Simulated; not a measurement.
## Se_C (0) in a 108-atom cell of SiC (P6_3mc)

Aim: the structure, spin and electronic states of Se_C in SiC (P6_3mc) with charge 0. The model is a cell of 108 host atoms with 1 C taken out and 1 Se put in.

Main program and level: unnamed code; plane-wave PAW DFT, r2SCAN; relaxation and single points of a defect supercell.

**1. The starting structure**

The cell holds 108 atoms: 54 Si, 53 C and 1 Se. Cell: a = 9.236 Å, b = 9.236 Å, c = 15.108 Å, α = 90.0°, β = 90.0°, γ = 120.0°. It derives from SiC (space group P6_3mc). Nearest the centre at fractional (0.556, 0.444, 0.542): Se59 at 0.00 Å, Si89 at 1.89 Å, Si53 at 1.89 Å, Si101 at 1.89 Å, Si51 at 1.89 Å, C23 at 3.08 Å, C47 at 3.08 Å, C11 at 3.08 Å.

The host's dielectric constants go in as inputs: (7.09, 7.09, 7.35) for the electrons alone, (10.43, 10.43, 10.95) with the ions, computed on the host (DFPT, PBEsol, on the r2SCAN cell), and a cell off the functional's own equilibrium shifts the ionic part.

The cell's shortest repeat is 9.2 Å.

**2. Relaxing the atoms, r2SCAN**

Random displacements of about 0.05 Å break the site symmetry at the start, so that the relaxation can reach a distorted minimum if there is one. Forces are taken at one point at (¼, ¼, ¼).

Input file q0.relax/input.yaml:

```yaml
crystal:
  lattice:
    - [9.23599493, 0.0, 0.0]
    - [-4.61799746, 7.99860624, 0.0]
    - [0.0, 0.0, 15.1078644]
  atoms:
    - { symbol: Si, position: [0.11111111, 0.22222222, 0.8329854] }
    - { symbol: Si, position: [0.22222222, 0.11111111, 0.3329854] }
    - { symbol: Si, position: [0.22222222, 0.11111111, 0.66650102] }
[... 1 atom line left out ...]
    - { symbol: Si, position: [0.0, 0.0, 0.49972248] }
[... 3 atom lines left out ...]
    - { symbol: C, position: [0.11111111, 0.22222222, 0.70799668] }
[... 1 atom line left out ...]
    - { symbol: C, position: [0.22222222, 0.11111111, 0.54152848] }
[... 2 atom lines left out ...]
    - { symbol: Si, position: [0.22222222, 0.44444444, 0.3329854] }
    - { symbol: Si, position: [0.22222222, 0.44444444, 0.66650102] }
[... 1 atom line left out ...]
    - { symbol: Si, position: [0.0, 0.33333333, 0.49972248] }
[... 5 atom lines left out ...]
    - { symbol: C, position: [0.22222222, 0.44444444, 0.54152848] }
[... 5 atom lines left out ...]
    - { symbol: Si, position: [0.0, 0.66666667, 0.49972248] }
[... 2 atom lines left out ...]
    - { symbol: C, position: [0.0, 0.66666667, 0.37436694] }
[... 4 atom lines left out ...]
    - { symbol: Si, position: [0.44444444, 0.22222222, 0.8329854] }
    - { symbol: Si, position: [0.55555556, 0.11111111, 0.3329854] }
    - { symbol: Si, position: [0.55555556, 0.11111111, 0.66650102] }
[... 1 atom line left out ...]
    - { symbol: Si, position: [0.33333333, 0.0, 0.49972248] }
[... 2 atom lines left out ...]
    - { symbol: C, position: [0.33333333, 0.0, 0.37436694] }
    - { symbol: C, position: [0.44444444, 0.22222222, 0.70799668] }
[... 1 atom line left out ...]
    - { symbol: C, position: [0.55555556, 0.11111111, 0.54152848] }
[... 1 atom line left out ...]
    - { symbol: Si, position: [0.44444444, 0.55555556, 0.8329854] }
    - { symbol: Si, position: [0.55555556, 0.44444444, 0.3329854] }
    - { symbol: Si, position: [0.55555556, 0.44444444, 0.66650102] }
[... 1 atom line left out ...]
    - { symbol: Si, position: [0.33333333, 0.33333333, 0.49972248] }
[... 2 atom lines left out ...]
    - { symbol: C, position: [0.33333333, 0.33333333, 0.37436694] }
    - { symbol: C, position: [0.44444444, 0.55555556, 0.70799668] }
[... 1 atom line left out ...]
    - { symbol: Se, position: [0.55555556, 0.44444444, 0.54152848] }
[... 2 atom lines left out ...]
    - { symbol: Si, position: [0.55555556, 0.77777778, 0.3329854] }
    - { symbol: Si, position: [0.55555556, 0.77777778, 0.66650102] }
[... 1 atom line left out ...]
    - { symbol: Si, position: [0.33333333, 0.66666667, 0.49972248] }
[... 2 atom lines left out ...]
    - { symbol: C, position: [0.33333333, 0.66666667, 0.37436694] }
[... 2 atom lines left out ...]
    - { symbol: C, position: [0.55555556, 0.77777778, 0.54152848] }
[... 5 atom lines left out ...]
    - { symbol: Si, position: [0.66666667, 0.0, 0.49972248] }
[... 3 atom lines left out ...]
    - { symbol: C, position: [0.77777778, 0.22222222, 0.70799668] }
[... 3 atom lines left out ...]
    - { symbol: Si, position: [0.77777778, 0.55555556, 0.8329854] }
    - { symbol: Si, position: [0.88888889, 0.44444444, 0.3329854] }
    - { symbol: Si, position: [0.88888889, 0.44444444, 0.66650102] }
[... 1 atom line left out ...]
    - { symbol: Si, position: [0.66666667, 0.33333333, 0.49972248] }
[... 2 atom lines left out ...]
    - { symbol: C, position: [0.66666667, 0.33333333, 0.37436694] }
    - { symbol: C, position: [0.77777778, 0.55555556, 0.70799668] }
[... 1 atom line left out ...]
    - { symbol: C, position: [0.88888889, 0.44444444, 0.54152848] }
[... 2 atom lines left out ...]
    - { symbol: Si, position: [0.88888889, 0.77777778, 0.3329854] }
    - { symbol: Si, position: [0.88888889, 0.77777778, 0.66650102] }
[... 1 atom line left out ...]
    - { symbol: Si, position: [0.66666667, 0.66666667, 0.49972248] }
[... 2 atom lines left out ...]
    - { symbol: C, position: [0.66666667, 0.66666667, 0.37436694] }
    - { symbol: C, position: [0.77777778, 0.88888889, 0.70799668] }
[... 1 atom line left out ...]
    - { symbol: C, position: [0.88888889, 0.77777778, 0.54152848] }
    - { symbol: C, position: [0.77777778, 0.88888889, 0.04152848] }
  host:
    repeats: [3, 3, 1]
    atoms:
      - { symbol: Si, position: [0.33333333, 0.66666667, 0.8329854] }
      - { symbol: Si, position: [0.66666667, 0.33333333, 0.3329854] }
      # ... 10 more atoms of the perfect host
basis:
  ecutwfc: 500
  xc_grid: 2
hamiltonian:
  xc: r2scan
  pseudopotentials: { kind: paw, paw: { folder: soft_1 } }
kpoints:
  mp_grid: { grid: [1, 1, 1], shift: [0.25, 0.25, 0.25] }
scf:
  occupations: { method: fixed }
  max_iter: 100
output:
  forces: true
  charged_corrections:
    epsilon: [7.09, 7.09, 7.35]
    static_epsilon: [10.43, 10.43, 10.95]
    defect_position: [0.555556, 0.444444, 0.541528]
relax:
  f_tol: 0.02
  max_steps: 80
  random_displacement: { amplitude: 0.05, seed: 8453 }
checkpoint:
  write: "../q0.relax.run"
  compress: false
  write_wavefunctions: true
  write_every: 100000
```

Launch:

```
> dft run input.yaml --threads 4 --pin off --max-ram 15073MiB --backend cpu --events-out ev --progress --plain --runs-dir out
```

Numbers of over 12 decimals in the logs are rounded to 6 here.

The program printed:

```text
[... repeated set-up lines and file paths are left out, and long positions are rounded to six places ...]
Engine: dft, x86_64-unknown-linux-gnu
Pseudopotentials: kind: paw
Pseudopotential: Si, paw, valence charge 4, recommended cutoff 500 eV (meta_gga), soft_1/Si.paw
Pseudopotential: C, paw, valence charge 4, recommended cutoff 500 eV (meta_gga), soft_1/C.paw
Pseudopotential: Se, paw, valence charge 16, recommended cutoff 500 eV (meta_gga), soft_1/Se.paw
Functional definition: r2SCAN
  parameter k0 = 0.174
  parameter k1 = 0.065
  parameter a1 = 4.9479
  exchange = r2scan_x(k0 = k0, k1 = k1, a1 = a1)
  correlation = r2scan_c
Crystal: 108 atoms, lattice volume = 1116.095 Å³
Basis set: ecut = 500 eV, 28399 PW (Γ), exchange–correlation on 144×144×240 points (8 copies of the dense FFT grid, shifted against one another)
Bands: 330, of which v1, the nominal top of the filled ones, is band 222 counted from 1 (221 counted from 0)
Symmetry: 1 space group operations
k-points: 1
Non-local potential: Si, projectors of the file, l = 0: 2, l = 1: 2, l = 2: 1
Non-local potential: C, projectors of the file, l = 0: 2, l = 1: 2, l = 2: 1
Non-local potential: Se, projectors of the file, l = 0: 2, l = 1: 2, l = 2: 3, l = 3: 1
PAW form: soft (Blöchl's): semilocal exchange-correlation on the pseudo side does not see the compensation charge
PAW frozen core: Si, regenerated for the run's functional (the file was generated under x = pbe(κ = 0.804, μ = 0.219515), c = pbe(β = 0.066725))
PAW frozen core: C, regenerated for the run's functional (the file was generated under x = pbe(κ = 0.804, μ = 0.219515), c = pbe(β = 0.066725))
PAW frozen core: Se, regenerated for the run's functional (the file was generated under x = pbe(κ = 0.804, μ = 0.219515), c = pbe(β = 0.066725))
PAW one-centre angular grid: Si, 302 points (default); XC on 160 Gauss nodes
PAW one-centre angular grid: C, 302 points (default); XC on 219 of its mesh's 2255 points in the sphere
PAW one-centre angular grid: Se, 590 points (default); XC on 160 Gauss nodes
Initial density: superposition of atomic densities (chi_scale 0.1, normalization cell, long waves kept (reshape's long-wave potential 0.16 eV rms))
Initial wavefunctions: pseudopotential atomic-orbital guess
Functional: x = r2scan, c = r2scan; τ floored in thin density (d = 2e-4 eV/Å³)
SCF iter   1: F=—  HF=-53406.085460 eV  |F-HF|=—  |Δ(HF+E_count)|=         —  Δρ=1.33e-1  dr2=2.56e2  dr2_τ=2.74e1  ethr=3.10e-3  ⟨swp⟩=5.0  Hψ=1125  notcnv=0  defer=104
preconditioner: auto → Resta (q_TF=auto, 2.340 Å⁻¹)  ε∞=3.9  [insulator: Δε(μ)=0.049 eV  Ē_g=13.693 eV  n_scr=244 (ndim 8)  ℏωp=23.2 eV  f_vac=0.000  ε∞_Penn≈3.9]
SCF iter   2: F=—  HF=-53343.971524 eV  |F-HF|=—  |Δ(HF+E_count)|=    6.21e1  Δρ=4.92e-2  dr2=2.60e1  dr2_τ=2.86e0  ethr=3.10e-3  ⟨swp⟩=4.0  Hψ=687  notcnv=0  defer=104
SCF iter   3: F=—  HF=-53345.105151 eV  |F-HF|=—  |Δ(HF+E_count)|=    1.13e0  Δρ=1.95e-2  dr2=2.92e0  dr2_τ=7.99e-2  ethr=3.10e-3  ⟨swp⟩=3.0  Hψ=509  notcnv=0  defer=105
SCF iter   4: F=—  HF=-53345.706525 eV  |F-HF|=—  |Δ(HF+E_count)|=   6.01e-1  Δρ=4.03e-3  dr2=3.85e-1  dr2_τ=1.35e-2  ethr=6.58e-4  ⟨swp⟩=5.0  Hψ=518  notcnv=0  defer=106
SCF iter   5: F=—  HF=-53345.691641 eV  |F-HF|=—  |Δ(HF+E_count)|=   1.49e-2  Δρ=8.40e-4  dr2=5.84e-3  dr2_τ=4.11e-4  ethr=8.66e-5  ⟨swp⟩=4.0  Hψ=567  notcnv=0  defer=106
SCF iter   6: F=—  HF=-53345.693855 eV  |F-HF|=—  |Δ(HF+E_count)|=   2.21e-3  Δρ=2.25e-4  dr2=8.86e-4  dr2_τ=5.28e-5  ethr=1.32e-6  ⟨swp⟩=2.0  Hψ=554  notcnv=0  defer=106
SCF iter   7: F=—  HF=-53345.693613 eV  |F-HF|=—  |Δ(HF+E_count)|=   2.42e-4  Δρ=7.47e-5  dr2=7.07e-5  dr2_τ=2.81e-6  ethr=1.99e-7  ⟨swp⟩=3.0  Hψ=667  notcnv=0  defer=106
SCF iter   8: F=-53345.693621 eV  HF=-53345.693623 eV  |F-HF|=1.94e-6  |Δ(HF+E_count)|=   9.93e-6  Δρ=1.88e-5  dr2=5.21e-6  dr2_τ=4.26e-7  ethr=2.25e-9  ⟨swp⟩=6.0  Hψ=1163  notcnv=0
SCF 1 converged in 8 iterations: F = -53345.693621 eV  dr2 = 5.21e-6
  greatest PAW one-centre occupation: 1.000 electrons in one spin orbital (limit 2), on the Se atom at site 58 (counted from 0), in its partial waves of l = 2
relax step   1: F+E_penalty+E_count = -53345.69362096 eV  Δ(F+E_penalty+E_count) = +0.000e0 eV  max|allowed force component| = 1.696e1 eV/Å  Δτ_max = 0.0000 Å  (8 SCF iters, dr2 threshold 1.00e-5 eV, accepted)
[... the SCF cycles and remarks between the steps are left out from here to the last step ...]
relax step   2: F+E_penalty+E_count = -53353.44696225 eV  Δ(F+E_penalty+E_count) = -7.753e0 eV  max|allowed force component| = 5.892e0 eV/Å  Δτ_max = 0.1948 Å  (6 SCF iters, dr2 threshold 1.00e-4 eV, accepted)
relax step   3: F+E_penalty+E_count = -53356.98298645 eV  Δ(F+E_penalty+E_count) = -3.536e0 eV  max|allowed force component| = 1.127e0 eV/Å  Δτ_max = 0.1997 Å  (6 SCF iters, dr2 threshold 1.00e-4 eV, accepted)
relax step   4: F+E_penalty+E_count = -53357.11432860 eV  Δ(F+E_penalty+E_count) = -1.313e-1 eV  max|allowed force component| = 1.056e0 eV/Å  Δτ_max = 0.2000 Å  (6 SCF iters, dr2 threshold 7.93e-5 eV, accepted)
relax step   5: F+E_penalty+E_count = -53357.20004243 eV  Δ(F+E_penalty+E_count) = -8.571e-2 eV  max|allowed force component| = 4.713e-1 eV/Å  Δτ_max = 0.1379 Å  (6 SCF iters, dr2 threshold 6.97e-5 eV, accepted)
relax step   6: F+E_penalty+E_count = -53357.23006652 eV  Δ(F+E_penalty+E_count) = -3.002e-2 eV  max|allowed force component| = 4.930e-2 eV/Å  Δτ_max = 0.0395 Å  (5 SCF iters, dr2 threshold 4.42e-5 eV, accepted)
relax step   7: F+E_penalty+E_count = -53357.23062810 eV  Δ(F+E_penalty+E_count) = -5.616e-4 eV  max|allowed force component| = 3.969e-2 eV/Å  Δτ_max = 0.0042 Å  (6 SCF iters, accepted)
SCF iter   1: F=—  HF=-53357.231141 eV  |F-HF|=—  |Δ(HF+E_count)|=         —  Δρ=5.14e-5  dr2=2.80e-5  dr2_τ=1.83e-5  ethr=7.75e-8  ⟨swp⟩=5.0  Hψ=628  notcnv=0  defer=106
SCF iter   2: F=—  HF=-53357.230703 eV  |F-HF|=—  |Δ(HF+E_count)|=   4.38e-4  Δρ=2.69e-5  dr2=5.89e-6  dr2_τ=5.79e-8  ethr=6.31e-9  ⟨swp⟩=2.0  Hψ=560  notcnv=0  defer=104
SCF iter   3: F=—  HF=-53357.230703 eV  |F-HF|=—  |Δ(HF+E_count)|=   1.64e-7  Δρ=6.42e-6  dr2=1.23e-6  dr2_τ=2.17e-8  ethr=1.33e-9  ⟨swp⟩=2.0  Hψ=448  notcnv=0  defer=104
SCF iter   4: F=-53357.230703 eV  HF=-53357.230703 eV  |F-HF|=5.17e-9  |Δ(HF+E_count)|=   5.46e-9  Δρ=2.91e-6  dr2=6.81e-8  dr2_τ=1.52e-9  ethr=2.25e-11  ⟨swp⟩=3.0  Hψ=1224  notcnv=0
SCF 8 converged in 4 iterations: F = -53357.230703 eV  dr2 = 6.81e-8
relax step   8: F+E_penalty+E_count = -53357.23070261 eV  Δ(F+E_penalty+E_count) = -7.451e-5 eV  max|allowed force component| = 9.875e-3 eV/Å  Δτ_max = 0.0016 Å  (4 SCF iters, accepted)
NSCF: frozen V_eff on 1 k-points
the band table was solved once a step of the walk had ended and its energy, with any forces and stress, was formed, with the checks that follow a solve (1723 applications of the Hamiltonian). They found nothing against the state; [...]
iter 1 solved again at ethr=1.54e-11 eV; its pass at ethr=3.10e-3 eV (dr2=6.82e-8 eV) is discarded
SCF iter   1: F=—  HF=-53357.230703 eV  |F-HF|=—  |Δ(HF+E_count)|=         —  Δρ=2.91e-6  dr2=6.83e-8  dr2_τ=1.52e-9  ethr=1.54e-11  ⟨swp⟩=1.0  Hψ=917  notcnv=0
SCF iter   2: F=-53357.230703 eV  HF=-53357.230703 eV  |F-HF|=4.51e-9  |Δ(HF+E_count)|=   1.04e-8  Δρ=1.66e-6  dr2=1.71e-8  dr2_τ=2.66e-10  ethr=1.54e-11  ⟨swp⟩=4.0  Hψ=779  notcnv=0
SCF 9 converged in 2 iterations: F = -53357.230703 eV  dr2 = 1.71e-8
NSCF: frozen V_eff on 1 k-points
the band table was solved once a step of the walk had ended and its energy, with any forces and stress, was formed, with the checks that follow a solve (1062 applications of the Hamiltonian). They found nothing against the state; [...]
SCF converged after 2 iterations
Free energy (F): -53357.230703 eV
Harris-Foulkes:  -53357.230703 eV  (|F-HF|=4.51e-9)
Internal energy: -53357.230703 eV  (E = F + TS)
E sigma→0 (E₀):  -53357.230703 eV
Fermi energy:    11.906331 eV
--- Per-component energies (eV) ---
  E_band       = 1042.380152
  E_kinetic    = 7262.401779
  E_local      = -8240.701561  (includes V_loc(G=0)·N_el)
  E_nonlocal   = 2005.532376
  E_hartree    = 3411.955865
  E_xc         = -5522.900418
  E_vxc        = -6411.465437  (∫ρ·V_xc dr)
  E_paw        = -35514.705462  (= ΣΔE_a)
  E_vpaw       = -695.929598  (= ΣTr[D̂ρ^β])
  E_aug_tail   = 0.000807  (compensation charges beyond the density's cutoff)
  E_vtau       = 298.630104  (kinetic-family band-sum trace: ∫τ·v_τ [+ j·A + Jᵃ·Aᵃ] dr)
  E_ewald      = -16751.608926
  E_core_change = -7.205163  (= ΣΔE_core)
  E_smearing   = -0.000000  (= −TS)
  E_closure    = -0.000000  (closes the sum)
  Σ components = -53357.230703   (vs F -53357.230703, Δ=0.00e0)
--- Forces (eV/Å), atoms counted from 1 ---
  atom   1  Si     0.00007331     0.00012236    -0.00034470
  atom   2  Si     0.00033528     0.00054651    -0.00134249
  [... 8 atoms left out ...]
  atom  11  C      0.00070926     0.00007760     0.00060292
  [... 11 atoms left out ...]
  atom  23  C     -0.00128384    -0.00076129    -0.00070453
  [... 23 atoms left out ...]
  atom  47  C      0.00136733    -0.00061930    -0.00001185
  [... 3 atoms left out ...]
  atom  51  Si    -0.00001380     0.00048094     0.00964949
  [... 1 atom left out ...]
  atom  53  Si     0.00191798     0.00305949     0.00131913
  [... 5 atoms left out ...]
  atom  59  Se     0.00010579     0.00062217    -0.00633776
  [... 11 atoms left out ...]
  atom  71  C      0.00030659     0.00198807    -0.00153128
  [... 17 atoms left out ...]
  atom  89  Si     0.00096736     0.00111061     0.00173680
  [... 11 atoms left out ...]
  atom 101  Si    -0.00111975    -0.00540529     0.00229070
  [... 5 atoms left out ...]
  atom 107  C     -0.00077365    -0.00032451     0.00015084
  [... 1 atom left out ...]
  max |Σ_I F_I| component: 3.58e-2 eV/Å
--- Band table (eV) ---
  k-point 0: bands = ["-39.1946", "-39.1930", "-39.1826", "-39.1788", [... 322 left out ...] "18.2523", "18.3038", "18.3289", "18.3463"]
--- Relaxed structure (8 steps of the walk, 8 accepted, 0 SCFs on fresh bases) ---
  F+E_penalty+E_count = -53357.23070261 eV   max|allowed force component| = 9.875e-3 eV/Å
  atoms:
    - { symbol: Si, position: [0.112301, 0.221075, 0.833235] }
    - { symbol: Si, position: [0.220113, 0.110467, 0.330054] }
    [... 8 atoms left out ...]
    - { symbol: C, position: [0.218903, 0.106372, 0.542600] }
    [... 11 atoms left out ...]
    - { symbol: C, position: [0.219189, 0.446012, 0.542109] }
    [... 23 atoms left out ...]
    - { symbol: C, position: [0.554118, 0.107962, 0.541576] }
    [... 3 atoms left out ...]
    - { symbol: Si, position: [0.556714, 0.443919, 0.697462] }
    [... 1 atom left out ...]
    - { symbol: Si, position: [0.289081, 0.311558, 0.491202] }
    [... 5 atoms left out ...]
    - { symbol: Se, position: [0.553680, 0.447015, 0.544632] }
    [... 11 atoms left out ...]
    - { symbol: C, position: [0.554649, 0.781434, 0.542076] }
    [... 17 atoms left out ...]
    - { symbol: Si, position: [0.684631, 0.315591, 0.492378] }
    [... 11 atoms left out ...]
    - { symbol: Si, position: [0.689267, 0.711638, 0.491218] }
    [... 5 atoms left out ...]
    - { symbol: C, position: [0.894365, 0.781693, 0.542671] }
    [... 1 atom left out ...]
```

Elapsed: 4.8 min, on 4 threads of Intel Xeon Platinum 8259CL at 2.50GHz (Skylake/Cascade Lake), shared host; peak memory 3.2 GiB.

Step by step:

```
step  energy less that of the first step (eV)  largest force component (eV/Å)
   1                                   0.0000                         16.9559
   2                                  -7.7533                          5.8920
   3                                 -11.2894                          1.1267
   4                                 -11.4207                          1.0563
   5                                 -11.5064                          0.4713
   6                                 -11.5364                          0.0493
   7                                 -11.5370                          0.0397
   8                                 -11.5371                          0.0099
```

The atoms that moved most (Å, from the sites as typed, ahead of the random displacement, the mean shift of all atoms taken out):

```
 atom      dx      dy      dz  length
 Si51   0.012  -0.007   0.467   0.467
Si101   0.000   0.357  -0.129   0.380
 Si53  -0.309  -0.177  -0.130   0.379
 Si89   0.247  -0.145  -0.112   0.307
  C93   0.049   0.020   0.047   0.071
  C45   0.008  -0.051   0.048   0.071
 C104  -0.014   0.040  -0.053   0.068
  C56  -0.040  -0.003  -0.053   0.067
```

The largest force component ends at 0.0099 eV/Å, within the tolerance of 0.02 eV/Å. The energy fell by 11.54 eV, counted from the randomly displaced start.

Neighbours of Se59 at the end:

```
 atom  distance (Å)
 Si89         2.242
 Si53         2.265
Si101         2.265
 Si51         2.309
  C57         3.078
  C71         3.084
  C23         3.085
 C107         3.119
  C11         3.120
  C93         3.122
  C45         3.122
  C95         3.132
  C47         3.134
```

(Continued in part 2 of 2.)

[Logs are printed without paths, hosts, clocks, repeated set-up lines and the standing remarks that a program may print on its own settings, such as how far it seeks lower states.]

[Hosts, paths, dates, database ids (printed as entryN), source tags and the programs' standing remarks are cut or masked in the printed files.]

[A defect's name tells the site on which it was built; relaxed atoms can leave that site.]

[For some hosts the program warned that the k-mesh of the response run may be too coarse for force constants and the static dielectric constant; such warnings are not shown here.]
